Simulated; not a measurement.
## Charge state 0 of Ni_Al in AlP (F-43m)

One charge state (0) of a substitutional impurity in AlP (F-43m), run in a cell of 64 host atoms with 1 Al taken out and 1 Ni put in.

Method: plane-wave PAW DFT, HSE06; relaxation and single points of a defect supercell.

In doubt: the hybrid run may have settled on a false gap or state, so the values of those runs are not to be relied on; a hybrid run on one k-point, which bears on gaps, levels and energies.

## 1. Starting point

The cell holds 64 atoms: 31 Al, 32 P and 1 Ni. Its edges and angles: a = 10.940 Å, b = 10.940 Å, c = 10.940 Å, α = 90.0°, β = 90.0°, γ = 90.0°. It derives from AlP (space group F-43m). Nearest the centre at fractional (0.500, 0.500, 0.500): Ni57 at 0.00 Å, P8 at 2.37 Å, P46 at 2.37 Å, P31 at 2.37 Å, P53 at 2.37 Å, Al34 at 3.87 Å, Al19 at 3.87 Å, Al12 at 3.87 Å.

Known beforehand: the electronic dielectric constant, 8.28, and the static one, 10.40, computed on the host (DFPT, PBEsol, on the LDA cell), and a cell off the functional's own equilibrium shifts the ionic part.

The cell's shortest repeat is 10.9 Å.

Spin is on, and the cell's moment is fixed at 1 μB.

## 2. Relaxation, HSE06

Each atom starts 0.05 Å or so off its site in a random direction: a symmetric start keeps its symmetry, and would miss off-centre moves and Jahn–Teller distortions. Forces are taken at the zone centre alone. The electron count is odd, so at least one spin is unpaired; this run locks the moment at 1 μB.

q0_M1.relax_smeared/input.yaml reads:

```yaml
crystal:
  lattice:
    - [10.94, 0.0, 0.0]
    - [0.0, 0.0, -10.94]
    - [0.0, 10.94, 0.0]
  atoms:
    - { symbol: Al, position: [0.0, 0.0, 0.0] }
    - { symbol: Al, position: [0.0, 0.25, 0.25] }
    - { symbol: Al, position: [0.25, 0.0, 0.25] }
    - { symbol: Al, position: [0.25, 0.25, 0.0] }
    - { symbol: P, position: [0.125, 0.125, 0.375] }
    - { symbol: P, position: [0.125, 0.375, 0.125] }
    - { symbol: P, position: [0.375, 0.125, 0.125] }
    - { symbol: P, position: [0.375, 0.375, 0.375] }
    - { symbol: Al, position: [0.0, 0.0, 0.5] }
    - { symbol: Al, position: [0.0, 0.25, 0.75] }
    - { symbol: Al, position: [0.25, 0.0, 0.75] }
    - { symbol: Al, position: [0.25, 0.25, 0.5] }
    - { symbol: P, position: [0.125, 0.125, 0.875] }
    - { symbol: P, position: [0.125, 0.375, 0.625] }
    - { symbol: P, position: [0.375, 0.125, 0.625] }
    - { symbol: P, position: [0.375, 0.375, 0.875] }
    - { symbol: Al, position: [0.0, 0.5, 0.0] }
    - { symbol: Al, position: [0.0, 0.75, 0.25] }
    - { symbol: Al, position: [0.25, 0.5, 0.25] }
    - { symbol: Al, position: [0.25, 0.75, 0.0] }
    - { symbol: P, position: [0.125, 0.625, 0.375] }
    - { symbol: P, position: [0.125, 0.875, 0.125] }
    - { symbol: P, position: [0.375, 0.625, 0.125] }
    - { symbol: P, position: [0.375, 0.875, 0.375] }
    - { symbol: Al, position: [0.0, 0.5, 0.5] }
    - { symbol: Al, position: [0.0, 0.75, 0.75] }
    - { symbol: Al, position: [0.25, 0.5, 0.75] }
    - { symbol: Al, position: [0.25, 0.75, 0.5] }
    - { symbol: P, position: [0.125, 0.625, 0.875] }
    - { symbol: P, position: [0.125, 0.875, 0.625] }
    - { symbol: P, position: [0.375, 0.625, 0.625] }
    - { symbol: P, position: [0.375, 0.875, 0.875] }
    - { symbol: Al, position: [0.5, 0.0, 0.0] }
    - { symbol: Al, position: [0.5, 0.25, 0.25] }
    - { symbol: Al, position: [0.75, 0.0, 0.25] }
    - { symbol: Al, position: [0.75, 0.25, 0.0] }
    - { symbol: P, position: [0.625, 0.125, 0.375] }
    - { symbol: P, position: [0.625, 0.375, 0.125] }
    - { symbol: P, position: [0.875, 0.125, 0.125] }
    - { symbol: P, position: [0.875, 0.375, 0.375] }
    - { symbol: Al, position: [0.5, 0.0, 0.5] }
    - { symbol: Al, position: [0.5, 0.25, 0.75] }
    - { symbol: Al, position: [0.75, 0.0, 0.75] }
    - { symbol: Al, position: [0.75, 0.25, 0.5] }
    - { symbol: P, position: [0.625, 0.125, 0.875] }
    - { symbol: P, position: [0.625, 0.375, 0.625] }
    - { symbol: P, position: [0.875, 0.125, 0.625] }
    - { symbol: P, position: [0.875, 0.375, 0.875] }
    - { symbol: Al, position: [0.5, 0.5, 0.0] }
    - { symbol: Al, position: [0.5, 0.75, 0.25] }
    - { symbol: Al, position: [0.75, 0.5, 0.25] }
    - { symbol: Al, position: [0.75, 0.75, 0.0] }
    - { symbol: P, position: [0.625, 0.625, 0.375] }
    - { symbol: P, position: [0.625, 0.875, 0.125] }
    - { symbol: P, position: [0.875, 0.625, 0.125] }
    - { symbol: P, position: [0.875, 0.875, 0.375] }
    - { symbol: Ni, position: [0.5, 0.5, 0.5], spin: 1.0 }
    - { symbol: Al, position: [0.5, 0.75, 0.75] }
    - { symbol: Al, position: [0.75, 0.5, 0.75] }
    - { symbol: Al, position: [0.75, 0.75, 0.5] }
    - { symbol: P, position: [0.625, 0.625, 0.875] }
    - { symbol: P, position: [0.625, 0.875, 0.625] }
    - { symbol: P, position: [0.875, 0.625, 0.625] }
    - { symbol: P, position: [0.875, 0.875, 0.875] }
  host:
    repeats: [2, 2, 2]
    atoms:
      - { symbol: Al, position: [0.0, 0.0, 0.0] }
      - { symbol: Al, position: [0.0, 0.5, 0.5] }
      # ... 6 more atoms of the perfect host
basis:
  ecutwfc: 420
  xc_grid: 2
hamiltonian:
  xc: hse06
kpoints:
  mp_grid: { grid: [1, 1, 1] }
magnetization:
  spin_polarized: true
  initial_magnetization: 1
  spin_locking: { lock_magnetization: hard }
scf:
  occupations: { method: fermi_dirac, width: 0.01 }
  max_iter: 80
output:
  forces: true
  charged_corrections:
    epsilon: 8.28
    static_epsilon: 10.4
    defect_position: [0.5, 0.5, 0.5]
relax:
  f_tol: 0.01
  max_steps: 80
  random_displacement: { amplitude: 0.05, seed: 3069 }
checkpoint:
  write: "../q0_M1.relax_smeared.run"
  compress: false
  write_wavefunctions: true
  write_every: 100000
```

On the command line:

```bash
dft run input.yaml --threads 4 --pin off --max-ram 11304MiB --backend cpu --events-out ev --progress --plain --runs-dir out
```

Numbers of over 12 decimals in the logs are rounded to 6 here.

The log of the run:

```text
[... repeated set-up lines and file paths are left out, and long positions are rounded to six places ...]
exact exchange: scf.exx.singularity resolves to wigner_seitz, which cuts the screened interaction at the faces of the exchange supercell's Wigner-Seitz cell, so that each pair interacts once, at the shortest of its separations (the periodic images that this [...]
Engine: dft, aarch64-unknown-linux-gnu
Pseudopotentials: kind: paw
Pseudopotential: Al, paw, valence charge 3, recommended cutoff 420 eV (normal), Al.paw
Pseudopotential: P, paw, valence charge 5, recommended cutoff 420 eV (normal), P.paw
Pseudopotential: Ni, paw, valence charge 18, recommended cutoff 420 eV (normal), Ni.paw
Functional definition: HSE06
  parameter a = 0.25
  parameter omega = 0.11/bohr
  exchange = pbe_x - a*pbe_x_sr(omega) + a*exact_x_sr(omega)
  correlation = pbe_c
Crystal: 64 atoms, lattice volume = 1309.339 Å³
Basis set: ecut = 420 eV, 25677 PW (Γ), exchange–correlation on 150×150×150 points (8 copies of the dense FFT grid, shifted against one another)
Bands: 200, of which v1, the nominal top of the filled ones, is band 136 counted from 1 (135 counted from 0)
Symmetry: 1 space group operations
k-points: 1
Non-local potential: Al, projectors of the file, l = 0: 2, l = 1: 2, l = 2: 1
Non-local potential: P, projectors of the file, l = 0: 2, l = 1: 2, l = 2: 2
Non-local potential: Ni, projectors of the file, l = 0: 3, l = 1: 2, l = 2: 3, l = 3: 1
PAW form: soft (Blöchl's): semilocal exchange-correlation on the pseudo side does not see the compensation charge
PAW frozen core: Al, regenerated for the run's functional, and the local potential with it (the file was generated under x = pbe(κ = 0.804, μ = 0.219515), c = pbe(β = 0.066725))
PAW frozen core: P, regenerated for the run's functional, and the local potential with it (the file was generated under x = pbe(κ = 0.804, μ = 0.219515), c = pbe(β = 0.066725))
PAW frozen core: Ni, regenerated for the run's functional, and the local potential with it (the file was generated under x = pbe(κ = 0.804, μ = 0.219515), c = pbe(β = 0.066725))
PAW one-centre angular grid: Al, 110 points (default); XC on 64 Gauss nodes
PAW one-centre angular grid: P, 110 points (default); XC on 64 Gauss nodes
PAW one-centre angular grid: Ni, 590 points (default); XC on 96 Gauss nodes
Initial density: superposition of atomic densities (chi_scale 0.1, normalization cell)
Starting moments: Σ|m| = 1 μB on 1 of 64 sites
Initial wavefunctions: pseudopotential atomic-orbital guess
Functional: x = pbe(κ = 0.804, μ = 0.219515), c = pbe(β = 0.066725), warm-up for x = pbe(κ = 0.804, μ = 0.219515) + 0.25 (exact − pbe) at short range (hse, ω = 0.207870 Å⁻¹), c = pbe(β = 0.066725); [...]
iter 1 solved again at ethr=1.83e-2 eV; its pass at ethr=1.00e-1 eV (dr2=4.97e1 eV) is discarded
SCF iter   1: F=—  HF=-46729.111425 eV  |F-HF|=—  |Δ(HF+E_count)|=         —  Δρ=3.08e-2 (↑2.44e-2 ↓3.08e-2)  dr2=4.97e1  dr2_m=6.35e-1  M=1.000 μB ∫|m|=1.073 μB  β_m=0.30  ethr=1.83e-2  ⟨swp⟩=2.0  Hψ=2304  notcnv=0
preconditioner: auto → Kerker (q_TF=auto, 2.098 Å⁻¹)  [metal: Δε(μ)=0.012 eV  Ē_g=8.698 eV  σ=0.010 eV  W_gap=0.30  n_scr=202 (ndim 8)  ℏωp=16.6 eV  f_vac=0.000  D(μ)=58.30/eV (n_scr^D=484)]
spin=Collinear: Kerker preconditioning applied to the charge; magnetization (m = ρ↑ − ρ↓) channel mixes plain (no charge-response kernel on spin).
SCF iter   2: F=—  HF=-46723.913603 eV  |F-HF|=—  |Δ(HF+E_count)|=    5.20e0  Δρ=2.61e-2 (↑2.45e-2 ↓2.61e-2)  dr2=3.59e1  dr2_m=5.16e-2  M=1.000 μB ∫|m|=1.092 μB  β_m=0.38  ethr=1.83e-2  ⟨swp⟩=3.0  Hψ=810  notcnv=0
SCF iter   3: F=—  HF=-46722.838305 eV  |F-HF|=—  |Δ(HF+E_count)|=    1.08e0  Δρ=3.69e-2 (↑2.12e-2 ↓3.69e-2)  dr2=4.24e1  dr2_m=9.55e-1  M=1.000 μB ∫|m|=1.026 μB  β_m=0.18  ethr=1.32e-2  ⟨swp⟩=4.0  Hψ=843  notcnv=0
SCF iter   4: F=—  HF=-46717.946037 eV  |F-HF|=—  |Δ(HF+E_count)|=    4.89e0  Δρ=1.61e-2 (↑1.00e-2 ↓1.61e-2)  dr2=9.76e0  dr2_m=1.92e-1  M=1.000 μB ∫|m|=1.147 μB  β_m=0.32  ethr=1.32e-2  ⟨swp⟩=3.0  Hψ=807  notcnv=0
iter 5 solved again at ethr=2.15e-4 eV; its pass at ethr=3.60e-3 eV (dr2=5.83e-1 eV) is discarded
SCF iter   5: F=—  HF=-46717.304186 eV  |F-HF|=—  |Δ(HF+E_count)|=   6.42e-1  Δρ=4.61e-3 (↑4.51e-3 ↓4.61e-3)  dr2=6.59e-1  dr2_m=8.12e-2  M=1.000 μB ∫|m|=1.637 μB  β_m=0.66  ethr=2.15e-4  ⟨swp⟩=7.0  Hψ=2062  notcnv=0  defer=22
SCF iter   6: F=—  HF=-46717.459128 eV  |F-HF|=—  |Δ(HF+E_count)|=   1.55e-1  Δρ=4.18e-3 (↑2.75e-3 ↓4.18e-3)  dr2=4.30e-1  dr2_m=4.95e-2  M=1.000 μB ∫|m|=2.077 μB  β_m=0.82  ethr=2.15e-4  ⟨swp⟩=4.5  Hψ=1043  notcnv=0  defer=22
SCF iter   7: F=—  HF=-46717.605550 eV  |F-HF|=—  |Δ(HF+E_count)|=   1.46e-1  Δρ=5.64e-3 (↑4.83e-3 ↓5.64e-3)  dr2=1.31e0  dr2_m=5.50e-3  M=1.000 μB ∫|m|=2.167 μB  β_m=0.76  ethr=1.59e-4  ⟨swp⟩=4.5  Hψ=868  notcnv=0  defer=17  recentre
SCF iter   8: F=—  HF=-46717.539082 eV  |F-HF|=—  |Δ(HF+E_count)|=   6.65e-2  Δρ=1.51e-3 (↑1.42e-3 ↓1.51e-3)  dr2=8.18e-2  dr2_m=5.56e-3  M=1.000 μB ∫|m|=2.187 μB  β_m=0.74  ethr=1.59e-4  ⟨swp⟩=4.5  Hψ=846  notcnv=0  defer=13
SCF iter   9: F=—  HF=-46717.543361 eV  |F-HF|=—  |Δ(HF+E_count)|=   4.28e-3  Δρ=1.36e-3 (↑1.16e-3 ↓1.36e-3)  dr2=7.70e-2  dr2_m=1.55e-3  M=1.000 μB ∫|m|=2.197 μB  β_m=0.87  ethr=3.02e-5  ⟨swp⟩=6.5  Hψ=849  notcnv=0  defer=20
SCF iter  10: F=—  HF=-46717.544496 eV  |F-HF|=—  |Δ(HF+E_count)|=   1.14e-3  Δρ=4.73e-4 (↑3.78e-4 ↓4.73e-4)  dr2=6.82e-3  dr2_m=5.60e-4  M=1.000 μB ∫|m|=2.220 μB  β_m=0.94  ethr=2.84e-5  ⟨swp⟩=4.0  Hψ=847  notcnv=0  defer=21
SCF iter  11: F=—  HF=-46717.545482 eV  |F-HF|=—  |Δ(HF+E_count)|=   9.86e-4  Δρ=2.04e-4 (↑2.04e-4 ↓1.88e-4)  dr2=8.31e-4  dr2_m=2.65e-4  M=1.000 μB ∫|m|=2.233 μB  β_m=0.97  ethr=2.52e-6  ⟨swp⟩=6.0  Hψ=1140  notcnv=0  defer=22
SCF iter  12: F=—  HF=-46717.545579 eV  |F-HF|=—  |Δ(HF+E_count)|=   9.73e-5  Δρ=1.77e-4 (↑8.77e-5 ↓1.77e-4)  dr2=3.36e-4  dr2_m=1.47e-4  M=1.000 μB ∫|m|=2.242 μB  β_m=0.98  ethr=3.07e-7  ⟨swp⟩=5.0  Hψ=959  notcnv=0  defer=21
SCF iter  13: F=—  HF=-46717.545923 eV  |F-HF|=—  |Δ(HF+E_count)|=   3.44e-4  Δρ=1.31e-4 (↑1.31e-4 ↓1.14e-4)  dr2=5.24e-4  dr2_m=4.10e-5  M=1.000 μB ∫|m|=2.244 μB  β_m=0.91  ethr=1.24e-7  ⟨swp⟩=5.5  Hψ=948  notcnv=0  defer=17
SCF iter  14: F=—  HF=-46717.546046 eV  |F-HF|=—  |Δ(HF+E_count)|=   1.23e-4  Δρ=1.64e-4 (↑1.44e-4 ↓1.64e-4)  dr2=1.19e-3  dr2_m=7.31e-6  M=1.000 μB ∫|m|=2.244 μB  β_m=0.84  ethr=1.24e-7  ⟨swp⟩=5.0  Hψ=840  notcnv=0  defer=15
[...]
SCF 20 converged in 14 iterations: F = -46748.934565 eV  dr2 = 4.12e-10
  Residual-converged pass: ⟨swp⟩=3.5  Hψ=848  notcnv=0  max |occ|·‖R‖ = 3.0e-7 eV (tolerance 3.6e-7 eV)  dr2=4.31e-10  dr2_m=5.05e-11  dr2_onsite=6.74e-11  max |Δocc| = 3.5e-23
hybrid outer 2: dexx = +5.056e-6 eV, tail = 8.93e-8 eV, Δε = 1.01e-3 eV (about 2.94e-4 eV left of the loop's levels), ΔF = 1.25e-2 eV/Å (tail 1.75e-2)
SCF iter   1: F=—  HF=-46748.934565 eV  |F-HF|=—  |Δ(HF+E_count)|=         —  Δρ=2.59e-7 (↑1.36e-7 ↓2.59e-7)  dr2=2.15e-9  dr2_m=1.47e-10  M=1.000 μB ∫|m|=2.738 μB  β_m=0.30  ethr=3.85e-11  ⟨swp⟩=16.5  Hψ=1399  notcnv=0
SCF iter   2: F=—  HF=-46748.934565 eV  |F-HF|=—  |Δ(HF+E_count)|=   1.24e-9  Δρ=3.56e-7 (↑1.09e-7 ↓3.56e-7)  dr2=1.71e-9  dr2_m=3.25e-10  M=1.000 μB ∫|m|=2.738 μB  β_m=0.30  ethr=7.90e-12 (applied; sched 1.00e-12)  ⟨swp⟩=3.0  Hψ=673  notcnv=0
SCF iter   3: F=—  HF=-46748.934565 eV  |F-HF|=—  |Δ(HF+E_count)|=  6.40e-10  Δρ=3.35e-7 (↑1.13e-7 ↓3.35e-7)  dr2=7.62e-10  dr2_m=3.72e-10  M=1.000 μB ∫|m|=2.738 μB  β_m=0.49  ethr=8.11e-12 (applied; sched 1.00e-12)  ⟨swp⟩=5.0  Hψ=691  notcnv=0
SCF iter   4: F=—  HF=-46748.934565 eV  |F-HF|=—  |Δ(HF+E_count)|=  6.62e-10  Δρ=2.89e-7 (↑5.97e-8 ↓2.89e-7)  dr2=3.44e-10  dr2_m=3.19e-10  M=1.000 μB ∫|m|=2.738 μB  β_m=0.75  ethr=7.88e-12 (applied; sched 1.00e-12)  ⟨swp⟩=2.5  Hψ=672  notcnv=0
SCF iter   5: F=—  HF=-46748.934565 eV  |F-HF|=—  |Δ(HF+E_count)|=   1.08e-9  Δρ=2.09e-7 (↑7.31e-8 ↓2.09e-7)  dr2=1.49e-9  dr2_m=1.78e-10  M=1.000 μB ∫|m|=2.738 μB  β_m=0.81  ethr=8.23e-12 (applied; sched 1.00e-12)  ⟨swp⟩=5.0  Hψ=698  notcnv=0
SCF iter   6: F=—  HF=-46748.934565 eV  |F-HF|=—  |Δ(HF+E_count)|=   1.21e-9  Δρ=2.15e-7 (↑9.76e-8 ↓2.15e-7)  dr2=1.61e-9  dr2_m=1.12e-10  M=1.000 μB ∫|m|=2.738 μB  β_m=0.65  ethr=7.99e-12 (applied; sched 1.00e-12)  ⟨swp⟩=5.0  Hψ=686  notcnv=0
SCF iter   7: F=—  HF=-46748.934565 eV  |F-HF|=—  |Δ(HF+E_count)|=   1.08e-9  Δρ=9.30e-8 (↑5.29e-8 ↓9.30e-8)  dr2=2.80e-10  dr2_m=5.08e-11  M=1.000 μB ∫|m|=2.738 μB  β_m=0.62  ethr=8.21e-12 (applied; sched 1.00e-12)  ⟨swp⟩=5.0  Hψ=705  notcnv=0
SCF iter   8: F=—  HF=-46748.934565 eV  |F-HF|=—  |Δ(HF+E_count)|=   1.09e-9  Δρ=1.14e-7 (↑4.88e-8 ↓1.14e-7)  dr2=2.88e-10  dr2_m=5.25e-11  M=1.000 μB ∫|m|=2.738 μB  β_m=0.73  ethr=8.18e-12 (applied; sched 1.00e-12)  ⟨swp⟩=4.0  Hψ=693  notcnv=0
SCF iter   9: F=—  HF=-46748.934565 eV  |F-HF|=—  |Δ(HF+E_count)|=  4.00e-10  Δρ=7.17e-8 (↑3.39e-8 ↓7.17e-8)  dr2=1.30e-10  dr2_m=2.50e-11  M=1.000 μB ∫|m|=2.738 μB  β_m=0.79  ethr=8.16e-12 (applied; sched 1.00e-12)  ⟨swp⟩=5.0  Hψ=693  notcnv=0
SCF iter  10: F=-46748.934565 eV  HF=-46748.934565 eV  |F-HF|=1.24e-10  |Δ(HF+E_count)|=  1.02e-10  Δρ=4.07e-8 (↑4.07e-8 ↓3.14e-8)  dr2=1.28e-10  dr2_m=8.92e-12  M=1.000 μB ∫|m|=2.738 μB  ethr=8.04e-12 (applied; sched 1.00e-12)  ⟨swp⟩=5.5  Hψ=687  notcnv=0
SCF 21 converged in 10 iterations: F = -46748.934565 eV  dr2 = 1.28e-10
  Residual-converged pass: ⟨swp⟩=4.0  Hψ=876  notcnv=0  max |occ|·‖R‖ = 1.3e-7 eV (tolerance 1.4e-7 eV)  dr2=1.63e-10  dr2_m=9.86e-12  dr2_onsite=9.58e-12  max |Δocc| = 1.5e-24
hybrid outer 3: dexx = +8.569e-8 eV, tail = 2.10e-9 eV, Δε = 1.19e-4 eV (about 5.15e-5 eV left of the loop's levels), ΔF = 1.66e-3 eV/Å (tail 8.17e-4)
this state was not tested for a lower state beside it, because the functional holds exact exchange (a hybrid, or Hartree-Fock), whose exchange loop this test does not read (fock_operator); [...]
relax step   6: F+E_penalty+E_count = -46748.93456456 eV  Δ(F+E_penalty+E_count) = -3.453e-4 eV  max|allowed force component| = 5.006e-3 eV/Å  Δτ_max = 0.0056 Å  (34 SCF iters, accepted)
hybrid SCF converged: 3 outer / 34 inner (+0 warm-up), last move |dexx| = 8.57e-8 eV, tail = 2.10e-9 eV
Magnetization: 1.0000 μB (136.0000 up, 135.0000 down)
Absolute magnetization: 2.7657 μB (∫|ρ↑−ρ↓|, with the PAW one-centre terms)
Spin contamination: 1.0258 ħ² per cell (⟨S²⟩ above its minimum at these occupations)
Per-site moments (μB) at R_I (Å): [(-0.000121112, 0.976630), (0.000368763, 0.975323), (0.000364158, 0.975203), [... 61 left out ...]
Free energy (F): -46748.934565 eV
Harris-Foulkes:  -46748.934565 eV  (|F-HF|=1.24e-10)
Internal energy: -46748.934565 eV  (E = F + TS)
E sigma→0 (E₀):  -46748.934565 eV
Fermi energy:    5.079936 (↑ 5.073633, ↓ 5.639594) eV
--- Per-component energies (eV) ---
  E_band       = -650.994995
  E_kinetic    = 3265.205474
  E_local      = -9646.859634  (includes V_loc(G=0)·N_el)
  E_nonlocal   = 2030.263199
  E_hartree    = 3923.822597
  E_xc         = -2690.128203
  E_vxc        = -2415.456417  (∫ρ·V_xc dr)
  E_exx        = -472.135108  (= α·E_x^exact, valence–valence)
  E_paw        = -34501.035586  (= ΣΔE_a)
  E_vpaw       = -787.522849  (= ΣTr[D̂ρ^β])
  E_aug_tail   = 0.000544  (compensation charges beyond the density's cutoff)
  E_ewald      = -8654.040422
  E_core_change = -4.027426  (= ΣΔE_core)
  E_smearing   = -0.000000  (= −TS)
  E_closure    = 0.000000  (closes the sum)
  Σ components = -46748.934565   (vs F -46748.934565, Δ=-7.28e-12)
--- Forces (eV/Å), atoms counted from 1 ---
  atom   1  Al    -0.00157944     0.00023645    -0.00003837
  atom   2  Al    -0.00081247     0.00049140    -0.00101480
  [... 5 atoms left out ...]
  atom   8  P     -0.00449069    -0.00201760    -0.00233677
  [... 3 atoms left out ...]
  atom  12  Al    -0.00032851     0.00151080    -0.00023565
  [... 6 atoms left out ...]
  atom  19  Al    -0.00072226    -0.00239470     0.00056008
  [... 11 atoms left out ...]
  atom  31  P     -0.00384378    -0.00052378     0.00171128
  [... 2 atoms left out ...]
  atom  34  Al     0.00380118     0.00233493    -0.00285177
  [... 7 atoms left out ...]
  atom  42  Al     0.00115548    -0.00187182    -0.00069618
  [... 1 atom left out ...]
  atom  44  Al    -0.00074822     0.00035828     0.00050126
  [... 1 atom left out ...]
  atom  46  P      0.00500858     0.00280246    -0.00271324
  [... 6 atoms left out ...]
  atom  53  P      0.00211816    -0.00140894    -0.00045910
  [... 3 atoms left out ...]
  atom  57  Ni     0.00271365     0.00026889     0.00309222
  [... 7 atoms left out ...]
  max |Σ_I F_I| component: 1.84e-4 eV/Å
--- Band table (eV) ---
  k-point 0 ↑: bands = ["-105.5893", "-64.6455", "-64.6407", "-63.9700", [... 173 left out ...] "9.8934", "10.1203", "10.1206", "10.1266"]
  k-point 0 ↓: bands = ["-103.8067", "-62.6476", "-62.4295", "-62.4267", [... 173 left out ...] "9.9290", "10.1226", "10.1253", "10.1256"]
  guard bands above this table: 19 of the run's 200 bands. The solve was not asked for them (output.publish_guard_bands: true or output.eigenvalues: true publishes all)
--- Relaxed structure (6 steps of the walk, 5 accepted, 0 SCFs on fresh bases) ---
  F+E_penalty+E_count = -46748.93456456 eV   max|allowed force component| = 5.006e-3 eV/Å
  atoms:
    - { symbol: Al, position: [0.000615, 0.000830, 0.000669] }
    - { symbol: Al, position: [0.000161, 0.251139, 0.250960] }
    [... 5 atoms left out ...]
    - { symbol: P, position: [0.373194, 0.373109, 0.373135] }
    [... 3 atoms left out ...]
    - { symbol: Al, position: [0.250140, 0.250349, 0.502887] }
    [... 6 atoms left out ...]
    - { symbol: Al, position: [0.250228, 0.502987, 0.250316] }
    [... 11 atoms left out ...]
    - { symbol: P, position: [0.379778, 0.621726, 0.621491] }
    [... 2 atoms left out ...]
    - { symbol: Al, position: [0.502799, 0.250217, 0.250105] }
    [... 7 atoms left out ...]
    - { symbol: Al, position: [0.501398, 0.252881, 0.749213] }
    [... 1 atom left out ...]
    - { symbol: Al, position: [0.749031, 0.252946, 0.501507] }
    [... 1 atom left out ...]
    - { symbol: P, position: [0.621092, 0.379892, 0.621285] }
    [... 6 atoms left out ...]
    - { symbol: P, position: [0.621256, 0.621633, 0.379859] }
    [... 3 atoms left out ...]
    - { symbol: Ni, position: [0.498185, 0.498723, 0.498416] }
    [... 7 atoms left out ...]
```

It took 31 min on 4 threads of Arm Neoverse V1, shared host; peak memory 3.1 GiB; 2 h of CPU time.

Relaxation path:

| step | energy less that of the first step (eV) | largest force component (eV/Å) |
| --- | --- | --- |
| 1 | 0.0000 | 0.9613 |
| 2 | -0.9060 | 0.3578 |
| 3 | -1.0192 | 0.0611 |
| 4 | -1.0230 | 0.0138 |
| 5 | -1.0215 | 0.0534 |
| 6 | -1.0234 | 0.0050 |

Relaxation step 5 was tried and not accepted.

The atoms that moved most (Å, from the sites as typed, ahead of the random displacement, the mean shift of all atoms taken out):

| atom | dx | dy | dz | length |
| --- | --- | --- | --- | --- |
| P46 | -0.047 | -0.046 | -0.046 | 0.081 |
| P53 | -0.045 | 0.048 | 0.044 | 0.079 |
| P31 | 0.048 | -0.044 | 0.043 | 0.078 |
| P8 | -0.024 | -0.026 | 0.028 | 0.045 |
| Ni57 | -0.024 | -0.023 | 0.021 | 0.039 |
| Al51 | -0.015 | 0.026 | -0.012 | 0.032 |
| Al27 | 0.026 | -0.014 | -0.012 | 0.032 |
| Al44 | -0.015 | 0.011 | -0.025 | 0.031 |

The largest force component ends at 0.0050 eV/Å, within the tolerance of 0.01 eV/Å. The energy fell by 1.02 eV, counted from the randomly displaced start.

Neighbours of Ni57 at the end:

| atom | distance (Å) |
| --- | --- |
| P31 | 2.303 |
| P53 | 2.303 |
| P46 | 2.303 |
| P8 | 2.374 |
| Al19 | 3.838 |
| Al28 | 3.839 |
| Al27 | 3.839 |
| Al50 | 3.840 |
| Al12 | 3.840 |
| Al51 | 3.841 |
| Al44 | 3.842 |
| Al42 | 3.842 |
| Al34 | 3.844 |
| Al59 | 3.873 |
| Al60 | 3.875 |
| Al58 | 3.875 |

(Continued in part 2 of 2.)

[Logs are printed without paths, hosts, clocks, repeated set-up lines and the standing remarks that a program may print on its own settings, such as how far it seeks lower states.]

[Hosts, paths, dates, database ids (printed as entryN), source tags and the programs' standing remarks are cut or masked in the printed files.]

[A defect's name tells the site on which it was built; relaxed atoms can leave that site.]

[For some hosts the program warned that the k-mesh of the response run may be too coarse for force constants and the static dielectric constant; such warnings are not shown here.]
